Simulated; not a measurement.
## Mg_i (6-fold void) (+1) in a 54-atom cell of MgS (F-43m)

How does the lattice of MgS (F-43m) respond to Mg_i (6-fold void) at charge +1, and which states lie at the filling edge? The model is a cell of 54 host atoms with 1 Mg put in.

Main program and level: unnamed code; plane-wave PAW DFT, r2SCAN; relaxation and single points of a defect supercell at fixed charge in a uniform background.

### Step 1. Starting point

The cell holds 55 atoms: 28 Mg and 27 S. Its edges and angles: a = 12.014 Å, b = 12.014 Å, c = 12.014 Å, α = 60.0°, β = 60.0°, γ = 60.0°. It derives from MgS (space group F-43m). Nearest the centre at fractional (0.708, 0.208, 0.208): Mg55 at 0.00 Å, S38 at 2.35 Å, Mg39 at 2.35 Å, Mg43 at 2.35 Å, S44 at 2.35 Å, S40 at 2.35 Å, Mg45 at 2.35 Å, S26 at 3.68 Å. The cell carries charge +1.

Structure file:

```xyz
55
Lattice="0.0000 8.4952 8.4952 8.4952 0.0000 8.4952 8.4952 8.4952 0.0000" Properties=species:S:1:pos:R:3 pbc="T T T"
Mg    0.0000    0.0000    0.0000
S     1.4159    1.4159    1.4159
Mg    2.8317    2.8317    0.0000
S     4.2476    4.2476    1.4159
Mg    5.6634    5.6634    0.0000
S     7.0793    7.0793    1.4159
Mg    2.8317    0.0000    2.8317
S     4.2476    1.4159    4.2476
Mg    5.6634    2.8317    2.8317
S     7.0793    4.2476    4.2476
Mg    8.4952    5.6634    2.8317
S     9.9110    7.0793    4.2476
Mg    5.6634    0.0000    5.6634
S     7.0793    1.4159    7.0793
Mg    8.4952    2.8317    5.6634
S     9.9110    4.2476    7.0793
Mg   11.3269    5.6634    5.6634
S    12.7427    7.0793    7.0793
Mg    0.0000    2.8317    2.8317
S     1.4159    4.2476    4.2476
Mg    2.8317    5.6634    2.8317
S     4.2476    7.0793    4.2476
Mg    5.6634    8.4952    2.8317
S     7.0793    9.9110    4.2476
Mg    2.8317    2.8317    5.6634
S     4.2476    4.2476    7.0793
Mg    5.6634    5.6634    5.6634
S     7.0793    7.0793    7.0793
Mg    8.4952    8.4952    5.6634
S     9.9110    9.9110    7.0793
Mg    5.6634    2.8317    8.4952
S     7.0793    4.2476    9.9110
Mg    8.4952    5.6634    8.4952
S     9.9110    7.0793    9.9110
Mg   11.3269    8.4952    8.4952
S    12.7427    9.9110    9.9110
Mg    0.0000    5.6634    5.6634
S     1.4159    7.0793    7.0793
Mg    2.8317    8.4952    5.6634
S     4.2476    9.9110    7.0793
Mg    5.6634   11.3269    5.6634
S     7.0793   12.7427    7.0793
Mg    2.8317    5.6634    8.4952
S     4.2476    7.0793    9.9110
Mg    5.6634    8.4952    8.4952
S     7.0793    9.9110    9.9110
Mg    8.4952   11.3269    8.4952
S     9.9110   12.7427    9.9110
Mg    5.6634    5.6634   11.3269
S     7.0793    7.0793   12.7427
Mg    8.4952    8.4952   11.3269
S     9.9110    9.9110   12.7427
Mg   11.3269   11.3269   11.3269
S    12.7427   12.7427   12.7427
Mg    3.5396    7.7872    7.7872
```

Screening for the image-charge correction: ε∞ = 4.14, ε0 = 6.73, computed on the host (DFPT, PBEsol, on the r2SCAN cell), and a cell off the functional's own equilibrium shifts the ionic part.

The cell's shortest repeat is 12.0 Å.

Spin is on, and the cell's moment is fixed at 1 μB.

### Step 2. Geometry, r2SCAN

Each atom starts 0.05 Å or so off its site in a random direction: a symmetric start keeps its symmetry, and would miss off-centre moves and Jahn–Teller distortions. Forces are taken at one point at (¼, ¼, ¼). The cell holds 1 electron fewer than the neutral one, with a uniform background that keeps it neutral on the whole. The electron count is odd, so at least one spin is unpaired; this run locks the moment at 1 μB.

Contents of qp1_M1.relax/input.yaml:

```yaml
crystal:
  lattice:
    - [0.0, 2.83172021, 2.83172021]
    - [2.83172021, 0.0, 2.83172021]
    - [2.83172021, 2.83172021, 0.0]
  atoms:
    - { symbol: Mg, position: [0.0, 0.0, 0.0] }
    - { symbol: S, position: [0.25, 0.25, 0.25] }
  supercell: [3, 3, 3]
  defects:
    - { interstitial: { symbol: Mg, position: [0.708333, 0.208333, 0.208333] } }
total_charge: 1
basis:
  ecutwfc: 500
  xc_grid: 2
hamiltonian:
  xc: r2scan
  pseudopotentials: { kind: paw, paw: { folder: soft_1 } }
kpoints:
  mp_grid: { grid: [1, 1, 1], shift: [0.25, 0.25, 0.25] }
magnetization:
  spin_polarized: true
  initial_magnetization: 1
  spin_locking: { lock_magnetization: hard }
scf:
  occupations: { method: fixed }
  max_iter: 100
output:
  forces: true
  charged_corrections: { epsilon: 4.14, static_epsilon: 6.73 }
relax:
  f_tol: 0.02
  max_steps: 80
  random_displacement: { amplitude: 0.05, seed: 7564 }
checkpoint:
  write: "../qp1_M1.relax.run"
  compress: false
  write_wavefunctions: true
  write_every: 100000
```

On the command line:

```console
dft run input.yaml --threads 4 --pin off --max-ram 15073MiB --backend cpu --events-out ev --progress --plain --runs-dir out
```

Numbers of over 12 decimals in the logs are rounded to 6 here.

Output:

```text
[... repeated set-up lines and file paths are left out, and long positions are rounded to six places ...]
Warning: This run holds its total moment fixed (magnetization.spin_locking.lock_magnetization: hard) and mixes its density by anderson or broyden (scf.mixing.algorithm, typed or taken by auto). [...]
Engine: dft, aarch64-unknown-linux-gnu
Pseudopotentials: kind: paw
Pseudopotential: Mg, paw, valence charge 10, recommended cutoff 500 eV (meta_gga), soft_1/Mg.paw
Pseudopotential: S, paw, valence charge 6, recommended cutoff 500 eV (meta_gga), soft_1/S.paw
Functional definition: r2SCAN
  parameter k0 = 0.174
  parameter k1 = 0.065
  parameter a1 = 4.9479
  exchange = r2scan_x(k0 = k0, k1 = k1, a1 = a1)
  correlation = r2scan_c
Crystal: 55 atoms, lattice volume = 1226.153 Å³
Basis set: ecut = 500 eV, 30923 PW (Γ), exchange–correlation on 180×180×180 points (8 copies of the dense FFT grid, shifted against one another)
Bands: 276, of which v1, the nominal top of the filled ones, is band 221 counted from 1 (220 counted from 0)
Symmetry: 1 space group operations
k-points: 1
Non-local potential: Mg, projectors of the file, l = 0: 3, l = 1: 2, l = 2: 1
Non-local potential: S, projectors of the file, l = 0: 2, l = 1: 2, l = 2: 1
PAW form: soft (Blöchl's): semilocal exchange-correlation on the pseudo side does not see the compensation charge
PAW frozen core: Mg, regenerated for the run's functional (the file was generated under x = pbe(κ = 0.804, μ = 0.219515), c = pbe(β = 0.066725))
PAW frozen core: S, regenerated for the run's functional (the file was generated under x = pbe(κ = 0.804, μ = 0.219515), c = pbe(β = 0.066725))
PAW one-centre angular grid: Mg, 302 points (default); XC on 224 Gauss nodes
PAW one-centre angular grid: S, 302 points (default); XC on 160 Gauss nodes
Initial density: superposition of atomic densities (chi_scale 0.1, normalization cell, long waves kept (reshape's long-wave potential 0.17 eV rms))
Starting moments: Σ|m| = 1 μB on 55 of 55 sites
Initial wavefunctions: pseudopotential atomic-orbital guess
Functional: x = r2scan, c = r2scan; τ floored in thin density (d = 2e-4 eV/Å³)
SCF iter   1: F=—  HF=-78482.525755 eV  |F-HF|=—  |Δ(HF+E_count)|=         —  Δρ=2.30e-2 (↑2.12e-2 ↓2.30e-2)  dr2=2.20e1  dr2_τ=1.06e-1  dr2_m=6.80e-2  M=1.000 μB ∫|m|=1.034 μB  β_m=1.20  ethr=3.10e-3  ⟨swp⟩=6.0  Hψ=1824  notcnv=0  defer=104
preconditioner: auto → Resta (q_TF=auto, 2.301 Å⁻¹)  ε∞=3.1  [insulator: Δε(μ)=1.405 eV  Ē_g=10.649 eV  n_scr=258 (ndim 8)  ℏωp=15.5 eV  f_vac=0.000  ε∞_Penn≈3.1]
spin=Collinear: Resta preconditioning applied to the charge; magnetization (m = ρ↑ − ρ↓) channel mixes plain (no charge-response kernel on spin).
SCF iter   2: F=—  HF=-78482.368757 eV  |F-HF|=—  |Δ(HF+E_count)|=   1.57e-1  Δρ=1.54e-2 (↑1.54e-2 ↓1.51e-2)  dr2=1.11e1  dr2_τ=3.37e-2  dr2_m=2.28e-3  M=1.000 μB ∫|m|=1.138 μB  β_m=1.20  ethr=3.10e-3  ⟨swp⟩=3.0  Hψ=774  notcnv=0  defer=102  κ⁻¹=1.0e0(r=1)
SCF iter   3: F=—  HF=-78483.665779 eV  |F-HF|=—  |Δ(HF+E_count)|=    1.30e0  Δρ=4.16e-3 (↑4.16e-3 ↓4.11e-3)  dr2=8.50e-1  dr2_τ=1.38e-2  dr2_m=1.29e-2  M=1.000 μB ∫|m|=1.179 μB  β_m=1.20  ethr=2.52e-3  ⟨swp⟩=3.5  Hψ=864  notcnv=0  defer=103  κ⁻¹=2.4e-2(r=2)
SCF iter   4: F=—  HF=-78484.102355 eV  |F-HF|=—  |Δ(HF+E_count)|=   4.37e-1  Δρ=2.80e-3 (↑2.51e-3 ↓2.80e-3)  dr2=3.19e-1  dr2_τ=1.61e-3  dr2_m=1.95e-3  M=1.000 μB ∫|m|=1.130 μB  β_m=1.20  ethr=1.93e-4  ⟨swp⟩=3.0  Hψ=872  notcnv=0  defer=107  κ⁻¹=1.0e-2(r=3)
SCF iter   5: F=—  HF=-78484.155070 eV  |F-HF|=—  |Δ(HF+E_count)|=   5.27e-2  Δρ=9.29e-4 (↑9.29e-4 ↓7.94e-4)  dr2=3.14e-2  dr2_τ=2.06e-4  dr2_m=1.63e-3  M=1.000 μB ∫|m|=1.124 μB  β_m=1.20  ethr=7.23e-5  ⟨swp⟩=3.5  Hψ=902  notcnv=0  defer=107  κ⁻¹=3.3e-3(r=4)
SCF iter   6: F=—  HF=-78484.171042 eV  |F-HF|=—  |Δ(HF+E_count)|=   1.60e-2  Δρ=4.81e-4 (↑4.65e-4 ↓4.81e-4)  dr2=1.05e-2  dr2_τ=7.05e-5  dr2_m=2.92e-5  M=1.000 μB ∫|m|=1.121 μB  β_m=1.20  ethr=7.11e-6  ⟨swp⟩=3.0  Hψ=759  notcnv=0  defer=107  κ⁻¹=3.2e-4(r=5)
SCF iter   7: F=—  HF=-78484.176138 eV  |F-HF|=—  |Δ(HF+E_count)|=   5.10e-3  Δρ=2.81e-4 (↑2.81e-4 ↓2.51e-4)  dr2=2.60e-3  dr2_τ=2.14e-5  dr2_m=3.18e-5  M=1.000 μB ∫|m|=1.121 μB  β_m=1.20  ethr=2.39e-6  ⟨swp⟩=3.0  Hψ=674  notcnv=0  defer=107  κ⁻¹=1.5e-4(r=6)
SCF iter   8: F=—  HF=-78484.179357 eV  |F-HF|=—  |Δ(HF+E_count)|=   3.22e-3  Δρ=9.80e-5 (↑9.80e-5 ↓9.55e-5)  dr2=3.77e-4  dr2_τ=3.76e-6  dr2_m=2.45e-6  M=1.000 μB ∫|m|=1.120 μB  β_m=1.20  ethr=5.90e-7  ⟨swp⟩=2.0  Hψ=746  notcnv=0  defer=107  κ⁻¹=1.1e-5(r=7)
SCF iter   9: F=—  HF=-78484.179556 eV  |F-HF|=—  |Δ(HF+E_count)|=   1.98e-4  Δρ=5.12e-5 (↑4.91e-5 ↓5.12e-5)  dr2=9.52e-5  dr2_τ=7.51e-7  dr2_m=1.33e-6  M=1.000 μB ∫|m|=1.120 μB  β_m=1.20  ethr=8.55e-8  ⟨swp⟩=2.0  Hψ=669  notcnv=0  defer=107  κ⁻¹=5.3e-6(r=8)
SCF iter  10: F=—  HF=-78484.179637 eV  |F-HF|=—  |Δ(HF+E_count)|=   8.13e-5  Δρ=1.69e-5 (↑1.65e-5 ↓1.69e-5)  dr2=1.03e-5  dr2_τ=1.04e-7  dr2_m=2.91e-7  M=1.000 μB ∫|m|=1.120 μB  β_m=1.20  ethr=2.16e-8  ⟨swp⟩=2.0  Hψ=668  notcnv=0  defer=107  κ⁻¹=8.9e-7(r=8)
SCF iter  11: F=-78484.179651 eV  HF=-78484.179645 eV  |F-HF|=5.73e-6  |Δ(HF+E_count)|=   8.10e-6  Δρ=1.11e-5 (↑1.11e-5 ↓1.10e-5)  dr2=4.55e-6  dr2_τ=5.10e-8  dr2_m=2.40e-8  M=1.000 μB ∫|m|=1.120 μB  ethr=2.27e-9  ⟨swp⟩=4.0  Hψ=1441  notcnv=0
SCF 1 converged in 11 iterations: F = -78484.179651 eV  dr2 = 4.55e-6
  greatest PAW one-centre occupation: 1.000 electrons in one spin orbital (limit 2), on the Mg atom at site 54 (counted from 0), in its partial waves of l = 0
relax step   1: F+E_penalty+E_count = -78484.17965073 eV  Δ(F+E_penalty+E_count) = +0.000e0 eV  max|allowed force component| = 3.904e0 eV/Å  Δτ_max = 0.0000 Å  (11 SCF iters, dr2 threshold 1.00e-5 eV, accepted)
[... the SCF cycles and remarks between the steps are left out from here to the last step ...]
relax step   2: F+E_penalty+E_count = -78486.16275502 eV  Δ(F+E_penalty+E_count) = -1.983e0 eV  max|allowed force component| = 1.622e0 eV/Å  Δτ_max = 0.1925 Å  (8 SCF iters, dr2 threshold 1.00e-4 eV, accepted)
relax step   3: F+E_penalty+E_count = -78486.66510493 eV  Δ(F+E_penalty+E_count) = -5.023e-1 eV  max|allowed force component| = 1.368e-1 eV/Å  Δτ_max = 0.2000 Å  (7 SCF iters, dr2 threshold 1.00e-4 eV, accepted)
relax step   4: F+E_penalty+E_count = -78486.60222946 eV  Δ(F+E_penalty+E_count) = +6.288e-2 eV  max|allowed force component| = 2.675e-1 eV/Å  Δτ_max = 0.1952 Å  (11 SCF iters, dr2 threshold 1.17e-6 eV, rejected (line search))
[...]
SCF iter   1: F=—  HF=-78487.307276 eV  |F-HF|=—  |Δ(HF+E_count)|=         —  Δρ=2.19e-4 (↑1.96e-4 ↓2.19e-4)  dr2=1.03e-3  dr2_τ=9.97e-4  dr2_m=3.76e-6  M=1.000 μB ∫|m|=1.117 μB  β_m=1.20  ethr=2.32e-6  ⟨swp⟩=5.0  Hψ=1292  notcnv=0  defer=106
SCF iter   2: F=—  HF=-78487.308484 eV  |F-HF|=—  |Δ(HF+E_count)|=   1.21e-3  Δρ=1.57e-4 (↑1.57e-4 ↓1.54e-4)  dr2=5.75e-4  dr2_τ=1.03e-5  dr2_m=1.38e-7  M=1.000 μB ∫|m|=1.117 μB  β_m=1.20  ethr=2.33e-7  ⟨swp⟩=2.0  Hψ=1034  notcnv=0  defer=107  κ⁻¹=1.0e0(r=1)
SCF iter   3: F=—  HF=-78487.308695 eV  |F-HF|=—  |Δ(HF+E_count)|=   2.11e-4  Δρ=7.41e-5 (↑7.02e-5 ↓7.41e-5)  dr2=1.36e-4  dr2_τ=2.29e-6  dr2_m=2.43e-7  M=1.000 μB ∫|m|=1.117 μB  β_m=1.20  ethr=1.30e-7  ⟨swp⟩=2.0  Hψ=810  notcnv=0  defer=104  κ⁻¹=1.4e-1(r=2)
SCF iter   4: F=—  HF=-78487.308784 eV  |F-HF|=—  |Δ(HF+E_count)|=   8.89e-5  Δρ=1.68e-5 (↑1.39e-5 ↓1.68e-5)  dr2=1.42e-5  dr2_τ=4.20e-8  dr2_m=7.57e-8  M=1.000 μB ∫|m|=1.117 μB  β_m=1.20  ethr=3.09e-8  ⟨swp⟩=2.0  Hψ=892  notcnv=0  defer=101  κ⁻¹=2.1e-3(r=3)
SCF iter   5: F=—  HF=-78487.309350 eV  |F-HF|=—  |Δ(HF+E_count)|=   5.65e-4  Δρ=1.02e-5 (↑1.02e-5 ↓6.82e-6)  dr2=3.61e-6  dr2_τ=1.52e-8  dr2_m=1.09e-7  M=1.000 μB ∫|m|=1.117 μB  β_m=1.20  ethr=3.23e-9  ⟨swp⟩=2.0  Hψ=735  notcnv=0  defer=101  κ⁻¹=1.7e-3(r=4)
SCF iter   6: F=—  HF=-78487.309351 eV  |F-HF|=—  |Δ(HF+E_count)|=   1.39e-6  Δρ=3.70e-6 (↑3.18e-6 ↓3.70e-6)  dr2=6.38e-7  dr2_τ=3.96e-9  dr2_m=6.06e-9  M=1.000 μB ∫|m|=1.117 μB  β_m=1.20  ethr=8.18e-10  ⟨swp⟩=2.0  Hψ=779  notcnv=0  defer=101  κ⁻¹=1.8e-4(r=5)
SCF iter   7: F=—  HF=-78487.309351 eV  |F-HF|=—  |Δ(HF+E_count)|=   1.48e-7  Δρ=2.00e-6 (↑2.00e-6 ↓1.87e-6)  dr2=1.70e-7  dr2_τ=1.55e-9  dr2_m=2.86e-9  M=1.000 μB ∫|m|=1.117 μB  β_m=1.20  ethr=1.45e-10  ⟨swp⟩=2.5  Hψ=600  notcnv=0  defer=101  κ⁻¹=7.2e-5(r=6)
SCF iter   8: F=-78487.309351 eV  HF=-78487.309351 eV  |F-HF|=2.20e-8  |Δ(HF+E_count)|=   1.48e-7  Δρ=8.32e-7 (↑8.32e-7 ↓7.27e-7)  dr2=2.07e-8  dr2_τ=1.18e-10  dr2_m=1.96e-10  M=1.000 μB ∫|m|=1.117 μB  ethr=2.27e-11  ⟨swp⟩=4.0  Hψ=1604  notcnv=0
SCF 17 converged in 8 iterations: F = -78487.309351 eV  dr2 = 2.07e-8
relax step  17: F+E_penalty+E_count = -78487.30935141 eV  Δ(F+E_penalty+E_count) = -8.411e-4 eV  max|allowed force component| = 8.108e-3 eV/Å  Δτ_max = 0.0094 Å  (8 SCF iters, accepted)
NSCF: frozen V_eff on 1 k-points
the band table was solved once a step of the walk had ended and its energy, with any forces and stress, was formed, with the checks that follow a solve (2669 applications of the Hamiltonian). They found nothing against the state; [...]
iter 1 solved again at ethr=4.71e-12 eV; its pass at ethr=3.10e-3 eV (dr2=2.08e-8 eV) is discarded
SCF iter   1: F=—  HF=-78487.309351 eV  |F-HF|=—  |Δ(HF+E_count)|=         —  Δρ=8.32e-7 (↑8.32e-7 ↓7.27e-7)  dr2=2.07e-8  dr2_τ=1.19e-10  dr2_m=1.96e-10  M=1.000 μB ∫|m|=1.117 μB  β_m=1.20  ethr=4.71e-12  ⟨swp⟩=1.0  Hψ=1536  notcnv=0
SCF iter   2: F=-78487.309351 eV  HF=-78487.309351 eV  |F-HF|=1.33e-8  |Δ(HF+E_count)|=   1.19e-8  Δρ=5.86e-7 (↑5.62e-7 ↓5.86e-7)  dr2=1.13e-8  dr2_τ=5.10e-11  dr2_m=1.17e-11  M=1.000 μB ∫|m|=1.117 μB  ethr=4.70e-12  ⟨swp⟩=3.0  Hψ=1087  notcnv=0
SCF 18 converged in 2 iterations: F = -78487.309351 eV  dr2 = 1.13e-8
NSCF: frozen V_eff on 1 k-points
the band table was solved once a step of the walk had ended and its energy, with any forces and stress, was formed, with the checks that follow a solve (1829 applications of the Hamiltonian). They found nothing against the state; [...]
SCF converged after 2 iterations
Stability not checked: this state was not tested for a lower state beside it, because the mixer in use, unlike msr1, does not test its closes by its own steps (another_mixer; see scf.mixing.algorithm and scf.lower_state_search)
Magnetization: 1.0000 μB (221.0000 up, 220.0000 down)
Absolute magnetization: 1.1131 μB (∫|ρ↑−ρ↓|, with the PAW one-centre terms)
Spin contamination: 0.0040 ħ² per cell (⟨S²⟩ above its minimum at these occupations)
Per-site moments (μB) at R_I (Å): [(0.00349439, 0.983000), (-0.000435099, 1.011599), (0.00315108, 0.982796), [... 52 left out ...]
Free energy (F): -78487.309351 eV
Harris-Foulkes:  -78487.309351 eV  (|F-HF|=1.33e-8)
Internal energy: -78487.309351 eV  (E = F + TS)
E sigma→0 (E₀):  -78487.309351 eV
Fermi energy:    6.705390 (↑ 6.705390, ↓ 2.987530) eV
--- Per-component energies (eV) ---
  E_band       = -10784.913191
  E_kinetic    = 4843.012424
  E_local      = -55359.398807  (includes V_loc(G=0)·N_el)
  E_nonlocal   = 6386.000823
  E_hartree    = 19270.336958
  E_xc         = -2992.906833
  E_vxc        = -3446.542170  (∫ρ·V_xc dr)
  E_paw        = -25197.783607  (= ΣΔE_a)
  E_vpaw       = -1928.591028  (= ΣTr[D̂ρ^β])
  E_aug_tail   = -0.000571  (compensation charges beyond the density's cutoff)
  E_vtau       = 179.932190  (kinetic-family band-sum trace: ∫τ·v_τ [+ j·A + Jᵃ·Aᵃ] dr)
  E_ewald      = -25432.872211
  E_core_change = -3.697527  (= ΣΔE_core)
  E_smearing   = -0.000000  (= −TS)
  E_closure    = -0.000000  (closes the sum)
  E_deformation_potential = 10.642933  (in the stress; not in F)
  Σ components = -78487.309351   (vs F -78487.309351, Δ=0.00e0)
--- Forces (eV/Å), atoms counted from 1 ---
  atom   1  Mg     0.00071571    -0.00026588     0.00070698
  atom   2  S      0.00294050    -0.00457933    -0.00509388
  [... 19 atoms left out ...]
  atom  22  S     -0.00156020     0.00000974     0.00099329
  [... 3 atoms left out ...]
  atom  26  S     -0.00109895     0.00087814     0.00055593
  [... 11 atoms left out ...]
  atom  38  S      0.00012970    -0.00120537     0.00321428
  atom  39  Mg     0.00494359    -0.00028962    -0.00321840
  atom  40  S     -0.00384801     0.00183654    -0.00402226
  [... 2 atoms left out ...]
  atom  43  Mg     0.00399502    -0.00273606    -0.00172442
  atom  44  S      0.00155982     0.00012653     0.00161856
  atom  45  Mg     0.00206356    -0.00315360    -0.00228747
  [... 9 atoms left out ...]
  atom  55  Mg    -0.00335467     0.00090653     0.00170557
  max |Σ_I F_I| component: 2.25e-2 eV/Å
--- Charged-cell corrections in eV (Makov–Payne, q = +1.000 e, ε = 6.730) ---
  F (periodic)     = -78487.309351  (uncorrected; the corrections below are reported, never added to it)
  E_corr1          = +0.288690  (monopole, q²α_M/2εL)
  F Makov-Payne    = -78487.020662  (F + E_corr1; no measured alignment; for a localised charge, not one spread in a band: unchecked)
  no potential alignment in this run, which stands beside a crystal: run the host's input off dft write-host-input, and read the two finished runs by dft place-levels (neither reads a slab, a wire or a sheet, whose cell leaves a vacuum)
--- Band table (eV) ---
  k-point 0 ↑: bands = ["-74.0180", "-73.9071", "-73.7344", "-73.7340", [... 268 left out ...] "11.1500", "11.2610", "11.2885", "11.3190"]
  k-point 0 ↓: bands = ["-74.0023", "-73.9070", "-73.7307", "-73.7303", [... 268 left out ...] "11.1647", "11.2885", "11.3092", "11.3381"]
--- Relaxed structure (17 steps of the walk, 14 accepted, 0 SCFs on fresh bases) ---
  F+E_penalty+E_count = -78487.30935141 eV   max|allowed force component| = 8.108e-3 eV/Å
  atoms:
    - { symbol: Mg, position: [0.010719, -0.012315, -0.012583] }
    - { symbol: S, position: [0.069463, 0.088292, 0.087999] }
    [... 19 atoms left out ...]
    - { symbol: S, position: [0.407228, 0.084139, 0.421167] }
    [... 3 atoms left out ...]
    - { symbol: S, position: [0.407234, 0.421498, 0.083823] }
    [... 11 atoms left out ...]
    - { symbol: S, position: [0.758672, 0.078843, 0.078604] }
    - { symbol: Mg, position: [0.649980, 0.001075, 0.341107] }
    - { symbol: S, position: [0.758823, 0.076896, 0.418292] }
    [... 2 atoms left out ...]
    - { symbol: Mg, position: [0.649982, 0.341452, 0.000778] }
    - { symbol: S, position: [0.758859, 0.418610, 0.076499] }
    - { symbol: Mg, position: [0.648535, 0.340370, 0.340056] }
    [... 9 atoms left out ...]
    - { symbol: Mg, position: [0.819461, 0.171757, 0.171447] }
```

It took 18 min on 4 threads of Arm Neoverse V1, shared host; peak memory 5 GiB; 73 min of CPU time.

The steps of the relaxation:

```
step  energy less that of the first step (eV)  largest force component (eV/Å)
   1                                   0.0000                          3.9038
   2                                  -1.9831                          1.6223
   3                                  -2.4855                          0.1368
   4                                  -2.4226                          0.2675
   5                                  -2.5158                          0.1047
   6                                  -2.5354                          0.1585
   7                                  -2.5811                          0.2578
   8                                  -2.6802                          0.3725
   9                                  -2.8233                          0.4000
  10                                  -2.9627                          0.2448
  11                                  -3.0753                          0.2245
  12                                  -3.0071                          0.4457
  13                                  -3.1167                          0.0646
  14                                  -3.0934                          0.2126
  15                                  -3.1258                          0.0358
  16                                  -3.1289                          0.0252
  17                                  -3.1297                          0.0081
```

Relaxation steps 4, 12, 14 were tried and not accepted.

The atoms that moved most (Å, from the sites as typed, ahead of the random displacement, the mean shift of all atoms taken out):

```
atom      dx      dy      dz  length
Mg55  -0.622   0.631   0.631   1.087
 Mg7   0.018  -0.020   0.216   0.217
 Mg3   0.018   0.216  -0.020   0.217
 Mg1  -0.209  -0.016  -0.016   0.211
Mg45   0.119  -0.097  -0.097   0.181
Mg39   0.077  -0.076  -0.135   0.173
Mg43   0.078  -0.135  -0.075   0.173
  S2   0.084  -0.078  -0.078   0.139
```

The largest force component ends at 0.0081 eV/Å, within the tolerance of 0.02 eV/Å. The energy fell by 3.13 eV, counted from the randomly displaced start.

Neighbours of Mg55 at the end:

```
atom  distance (Å)
 S38         2.429
 S40         2.432
 S44         2.432
  S2         2.452
Mg45         2.865
Mg43         2.890
Mg39         2.890
 Mg3         3.126
 Mg7         3.126
 Mg1         3.128
```

[end of part 1 of 2]

[Logs are printed without paths, hosts, clocks, repeated set-up lines and the standing remarks that a program may print on its own settings, such as how far it seeks lower states.]

[Hosts, paths, dates, database ids (printed as entryN), source tags and the programs' standing remarks are cut or masked in the printed files.]

[A defect's name tells the site on which it was built; relaxed atoms can leave that site.]

[For some hosts the program warned that the k-mesh of the response run may be too coarse for force constants and the static dielectric constant; such warnings are not shown here.]
